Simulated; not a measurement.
# What other settings do to the phonons of Be (P4_2/mnm, 4 atoms in the cell), part 2 of 2

Aim: a phonon run on Be (P4_2/mnm, 4 atoms in the cell) at the usual settings, then tests of other inputs against it.

DFT PBEsol, scalar-relativistic, plane waves, norm-conserving pseudopotentials.

So far, highest optical mode at the zone centre (no LO-TO term) (cm⁻¹): 697 in steps 2, 3 and 5.

This is not the structure that Be takes at ambient pressure and room temperature (hexagonal, No. 194); it is a model or a phase of other conditions.

## Step 6: Test: cold smearing 0.2 eV

The change under test: cold smearing 0.2 eV. Smearing changes how the states near the Fermi level or the gap screen a displacement.

input.yaml reads:

```yaml
crystal:
  lattice:
    - [3.74388236, 0.0, 0.0]
    - [0.0, 3.74388236, 0.0]
    - [0.0, 0.0, 2.2763089883]
  atoms:
    - { symbol: Be, position: [0.2972313811, 0.2972313811, 0.0] }
    - { symbol: Be, position: [0.7027686189, 0.7027686189, 0.0] }
    - { symbol: Be, position: [0.2027686189, 0.7972313811, 0.5] }
    - { symbol: Be, position: [0.7972313811, 0.2027686189, 0.5] }
kpoints:
  mp_grid: { grid: [12, 12, 20] }
hamiltonian:
  xc: pbesol
  pseudopotentials: { kind: nc }
scf:
  occupations: { method: cold, width: 0.2 }
output:
  eigenvalues: true
phonons:
  method: dfpt
  qmesh: [2, 2, 2]
  temperatures: { t_max: 1000, t_step: 50 }
  qpath:
    path:
      - [[0.0, 0.0, 0.0], [0.0, 0.5, 0.0], [0.5, 0.5, 0.0], [0.0, 0.0, 0.0], [0.0, 0.0, 0.5], [0.0, 0.5, 0.5], [0.5, 0.5, 0.5], [0.0, 0.0, 0.5]]
      - [[0.0, 0.5, 0.0], [0.0, 0.5, 0.5]]
      - [[0.5, 0.5, 0.0], [0.5, 0.5, 0.5]]
    npoints: 10
```

On the command line:

```console
$ dft run input.yaml --threads 4 --pin off --max-ram 7168MiB --backend cpu --events-out ev --progress --plain --runs-dir out
```

Numbers of over 12 decimals in the logs are rounded to 6 here.

Output:

```text
[...]
Crystal: 4 atoms, lattice volume = 31.906 Å³
Basis set: ecut = 1197.300995 eV, 3025 PW (Γ), exchange–correlation on 96×96×60 points (8 copies of the dense FFT grid, shifted against one another)
Bands: 12, of which v1, the nominal top of the filled ones, is band 8 counted from 1 (7 counted from 0)
Symmetry: 16 space group operations
k-points: 308 of 2880
[...]
SCF iter   1: F=—  HF=-1510.915395 eV  |F-HF|=—  |Δ(HF+E_count)|=         —  Δρ=3.87e-2  dr2=1.08e-1  ethr=3.10e-3  ⟨swp⟩=4.8  Hψ=22597  notcnv=0
[...]
SCF iter   7: F=-1510.883410 eV  HF=-1510.883410 eV  |F-HF|=4.55e-13  |Δ(HF+E_count)|=  5.68e-12  S|Δr|=    0.00e0  Δρ=4.04e-8  dr2=4.86e-13  ethr=1.00e-12  ⟨swp⟩=5.1  Hψ=13934  notcnv=0
SCF 1 converged in 7 iterations: F = -1510.883410 eV  dr2 = 4.86e-13
[...]
SCF iter   2: F=-1510.883410 eV  HF=-1510.883410 eV  |F-HF|=4.55e-13  |Δ(HF+E_count)|=   9.14e-8  S|Δr|=    0.00e0  Δρ=2.12e-8  dr2=9.62e-14  ethr=1.00e-12  ⟨swp⟩=4.1  Hψ=12488  notcnv=0
SCF 2 converged in 2 iterations: F = -1510.883410 eV  dr2 = 9.62e-14
[...]
SCF converged after 7 iterations
[...]
Free energy (F): -1510.883410 eV
[...]
Internal energy: -1510.885094 eV  (E = F + TS)
E sigma→0 (E₀):  -1510.883972 eV
Entropy (-TS):   0.001683 eV (0.421 meV/atom)
Fermi energy:    8.497724 eV
[...]
--- Band table (eV; the first three rows and the last of 308) ---
  k-point 0: bands = [... 4 lower, -2.6097, 3.5574, 4.1191, 7.5477, 7.5477, 13.3870, 13.3870, 15.9604]
  k-point 1: bands = [... 4 lower, -2.5567, 3.6257, 4.1901, 7.5878, 7.5878, 13.4236, 13.4236, 16.0154]
  k-point 2: bands = [... 4 lower, -2.3976, 3.8304, 4.4030, 7.7063, 7.7063, 13.5334, 13.5334, 14.8546]
  k-point 307: bands = [... 4 lower, 4.7721, 4.7721, 5.1153, 5.1153, 10.3683, 10.3683, 10.3899, 10.3899]
[...]
ASR residual: 7.534e-6 → 0.000e0 eV/Å²; symmetrization residual: 3.681e-8 eV/Å²
  ASR residual per site (eV/Å²): 7.53e-6 7.53e-6 7.53e-6 7.53e-6
[...]
--- Phonons (arbitrary-q DFPT): 6 irreducible q on the 2×2×2 mesh ---
[...]
interpolated dispersion: 93 rows × 12 modes
[...]
```

The job ended after 4 min (4 threads of Arm Neoverse V1, shared host; peak memory 2.9 GiB; 16 min of CPU time).

Numbers from this step:

- sum-rule residual before enforcement: 7.53e-6 eV/Å²
- highest optical mode at the zone centre (no LO-TO term): 696.4 cm⁻¹
- lowest optical zone-centre mode: -184.9 cm⁻¹
- lowest mode on the q mesh (acoustic modes at Γ apart): -184.9 cm⁻¹
- highest frequency at a solved wavevector (no LO-TO term at Γ): 704.6 cm⁻¹

Frequencies (cm⁻¹) solved at each irreducible wavevector; negative means imaginary. Frequencies by wavevector, by row:

| q in reciprocal lattice units | star | mode 1 | mode 2 | mode 3 | mode 4 | mode 10 | mode 11 | mode 12 |
| --- | --- | --- | --- | --- | --- | --- | --- | --- |
| 0 0 0 | 1 | -184.9 | 0 | 0 | 0 | 602.4 | 615.1 | 696.4 |
| 0 0 -0.5 | 1 | 334.6 | 334.6 | 437.9 | 437.9 | 593.1 | 665.3 | 665.3 |
| 0 -0.5 0 | 2 | 223 | 223 | 357.8 | 357.8 | 547.9 | 657.7 | 657.7 |
| 0 -0.5 -0.5 | 2 | 400.3 | 400.3 | 413.1 | 413.1 | 639.7 | 660.7 | 660.7 |
| -0.5 -0.5 0 | 1 | 366.4 | 366.4 | 424.6 | 424.6 | 518.3 | 647.6 | 647.6 |
| -0.5 -0.5 -0.5 | 1 | 363.4 | 363.4 | 490.7 | 490.7 | 642.9 | 704.6 | 704.6 |

Patterns of degenerate modes are one choice out of their space. Modes at Γ (negative means imaginary):

| mode | frequency (cm⁻¹) | symmetry |
| --- | --- | --- |
| 1 | -184.9 | B1g |
| 2 | 0.0 | acoustic |
| 3 | 0.0 | acoustic |
| 4 | 0.0 | acoustic |
| 5 | 477.3 | A1g |
| 6 | 481.5 | Eg |
| 7 | 481.5 | Eg |
| 8 | 596.4 | A2g |
| 9 | 602.4 | Eu |
| 10 | 602.4 | Eu |
| 11 | 615.1 | B1u |
| 12 | 696.4 | B2g |

With cold smearing 0.2 eV the modes on the same q mesh, paired by rank, move by up to 3.4 cm⁻¹.

## Step 7: Test: listed wavevectors

The change under test: listed wavevectors. Wavevectors can be solved one by one, with no interpolation.

input.yaml, the sections that differ from step 6:

```yaml
scf:
  occupations: { method: methfessel_paxton, width: 0.2 }
phonons:
  method: dfpt
  qpoints: [[0.5, 0, 0], [0.5, 0.5, 0], [0.25, 0, 0]]
# crystal, kpoints, hamiltonian, output: as in step 6
```

Output:

```text
[...]
Crystal: 4 atoms, lattice volume = 31.906 Å³
Basis set: ecut = 1197.300995 eV, 3025 PW (Γ), exchange–correlation on 96×96×60 points (8 copies of the dense FFT grid, shifted against one another)
Bands: 12, of which v1, the nominal top of the filled ones, is band 8 counted from 1 (7 counted from 0)
Symmetry: 16 space group operations
k-points: 308 of 2880
[...]
SCF iter   1: F=—  HF=-1510.915971 eV  |F-HF|=—  |Δ(HF+E_count)|=         —  Δρ=3.87e-2  dr2=1.08e-1  ethr=3.10e-3  ⟨swp⟩=4.8  Hψ=22597  notcnv=0
[...]
SCF iter   7: F=-1510.884005 eV  HF=-1510.884005 eV  |F-HF|=4.55e-13  |Δ(HF+E_count)|=  6.82e-12  S|Δr|=    0.00e0  Δρ=4.04e-8  dr2=4.86e-13  ethr=1.00e-12  ⟨swp⟩=5.1  Hψ=13924  notcnv=0
SCF 1 converged in 7 iterations: F = -1510.884005 eV  dr2 = 4.86e-13
[...]
phonons.qpoints, q = [0.25, 0, 0]: its response loops start from zero, take more passes and end by a threshold: the memory limit or budget leaves too little room for the subspace of the ground state's own states beside the solves, or none could be made (phonons.method)
SCF converged after 7 iterations
[...]
Free energy (F): -1510.884005 eV
[...]
Internal energy: -1510.884056 eV  (E = F + TS)
E sigma→0 (E₀):  -1510.884018 eV
Entropy (-TS):   0.000050 eV (0.013 meV/atom)
Fermi energy:    8.496730 eV
[...]
--- Band table (eV; the first three rows and the last of 308) ---
  k-point 0: bands = [... 4 lower, -2.6097, 3.5573, 4.1192, 7.5477, 7.5477, 13.3870, 13.3870, 15.9604]
  k-point 1: bands = [... 4 lower, -2.5567, 3.6256, 4.1902, 7.5878, 7.5878, 13.4236, 13.4236, 16.0153]
  k-point 2: bands = [... 4 lower, -2.3976, 3.8304, 4.4031, 7.7063, 7.7063, 13.5334, 13.5334, 14.8546]
  k-point 307: bands = [... 4 lower, 4.7721, 4.7721, 5.1153, 5.1153, 10.3684, 10.3684, 10.3899, 10.3899]
[...]
ASR residual: 7.688e-6 → 0.000e0 eV/Å²; symmetrization residual: 3.074e-8 eV/Å²
  ASR residual per site (eV/Å²): 7.69e-6 7.69e-6 7.69e-6 7.69e-6
[...]
--- Phonons (arbitrary-q DFPT): 3 explicit q-points ---
  q = [0.5, 0, 0] (3 solved perturbations on 814 of 2880 k-point pairs; hermiticity 3.92e-8, symmetrization 5.33e-14, the responses' own estimated error 3.4e-5 eV/Å²): 223.69 223.69 357.72 357.72 450.77 450.77 527.36 527.36 547.93 547.93 657.85 657.85
  q = [0.5, 0.5, 0] (2 solved perturbations in 1287 linear systems a pass and spin channel, the states on 814 of 2880 k-point pairs; hermiticity 9.87e-9, symmetrization 6.29e-14, the responses' own estimated error 3.3e-5 eV/Å²): 366.47 366.47 424.33 424.33 451.67 451.67 458.77 458.77 518.40 518.40 647.58 647.58
[...]
```

It took 6.3 min on 4 threads; peak memory 4.3 GiB.

Numbers from this step:

```
sum-rule residual before enforcement                    : 7.69e-6 eV/Å²
highest optical mode at the zone centre (no LO-TO term) : 696.9 cm⁻¹
lowest optical zone-centre mode                         : -184.2 cm⁻¹
```

Frequencies (cm⁻¹) solved at each listed wavevector; negative means imaginary. Points related by symmetry give equal rows. Frequencies by wavevector, by row:

| q in reciprocal lattice units | mode 1 | mode 2 | mode 3 | mode 4 | mode 10 | mode 11 | mode 12 |
| --- | --- | --- | --- | --- | --- | --- | --- |
| 0.5 0 0 | 223.7 | 223.7 | 357.7 | 357.7 | 547.9 | 657.9 | 657.9 |
| 0.5 0.5 0 | 366.5 | 366.5 | 424.3 | 424.3 | 518.4 | 647.6 | 647.6 |
| 0.25 0 0 | -125.1 | 157.7 | 201.9 | 284.5 | 592.6 | 621.2 | 679.5 |

Patterns of degenerate modes are one choice out of their space. Modes at Γ (negative means imaginary):

| mode | frequency (cm⁻¹) | symmetry |
| --- | --- | --- |
| 1 | -184.2 | B1g |
| 2 | 0.0 | acoustic |
| 3 | 0.0 | acoustic |
| 4 | 0.0 | acoustic |
| 5 | 477.1 | A1g |
| 6 | 481.6 | Eg |
| 7 | 481.6 | Eg |
| 8 | 596.5 | A2g |
| 9 | 602.5 | Eu |
| 10 | 602.5 | Eu |
| 11 | 615.1 | B1u |
| 12 | 696.9 | B2g |

Solved one by one, the lowest modes are 223.7 cm⁻¹ at q = (0.5, 0, 0), 366.5 cm⁻¹ at q = (0.5, 0.5, 0) and -125.1 cm⁻¹ at q = (0.25, 0, 0).

## Step 8: Results

```json
{"highest optical mode at the zone centre (no LO-TO term), base": "697 cm⁻¹", "lowest optical zone-centre mode, base": "-184 cm⁻¹", "highest optical mode at the zone centre (no LO-TO term), symmetry off": "697 cm⁻¹", "lowest optical zone-centre mode, symmetry off": "-184 cm⁻¹", "highest optical mode at the zone centre (no LO-TO term), cold smearing 0.2 eV": "696 cm⁻¹", "lowest optical zone-centre mode, cold smearing 0.2 eV": "-185 cm⁻¹", "highest optical mode at the zone centre (no LO-TO term), listed wavevectors": "697 cm⁻¹", "lowest optical zone-centre mode, listed wavevectors": "-184 cm⁻¹"}
```

Of the tests that ran, the largest move (3.4 cm⁻¹) comes with cold smearing 0.2 eV. With a key typed from memory the run was refused at the start: a misspelt key. With symmetry off the modes at Γ move by less than 0.1 cm⁻¹. With cold smearing 0.2 eV the modes on the same q mesh, paired by rank, move by up to 3.4 cm⁻¹. Solved one by one, the lowest modes are 223.7 cm⁻¹ at q = (0.5, 0, 0), 366.5 cm⁻¹ at q = (0.5, 0.5, 0) and -125.1 cm⁻¹ at q = (0.25, 0, 0). The base run itself has imaginary modes: it ran to its end, but the structure is not a minimum. The q mesh is too sparse to interpolate, so only the solved wavevectors are given. With no gap, or one that is small against the smearing, the frequencies hang on the k mesh and the smearing, most of all near Kohn anomalies. A phonon run warned that its eigensolver left some bands unconverged in a pass. These are harmonic frequencies at zero temperature: anharmonic shifts, linewidths and thermal expansion are left out.

[Logs are printed without paths, hosts, clocks, repeated set-up lines and the standing remarks that a program may print on its own settings, such as how far it seeks lower states.]

[Hosts, paths, dates, database ids (printed as entryN), source tags and the programs' standing remarks are cut or masked in the printed files.]
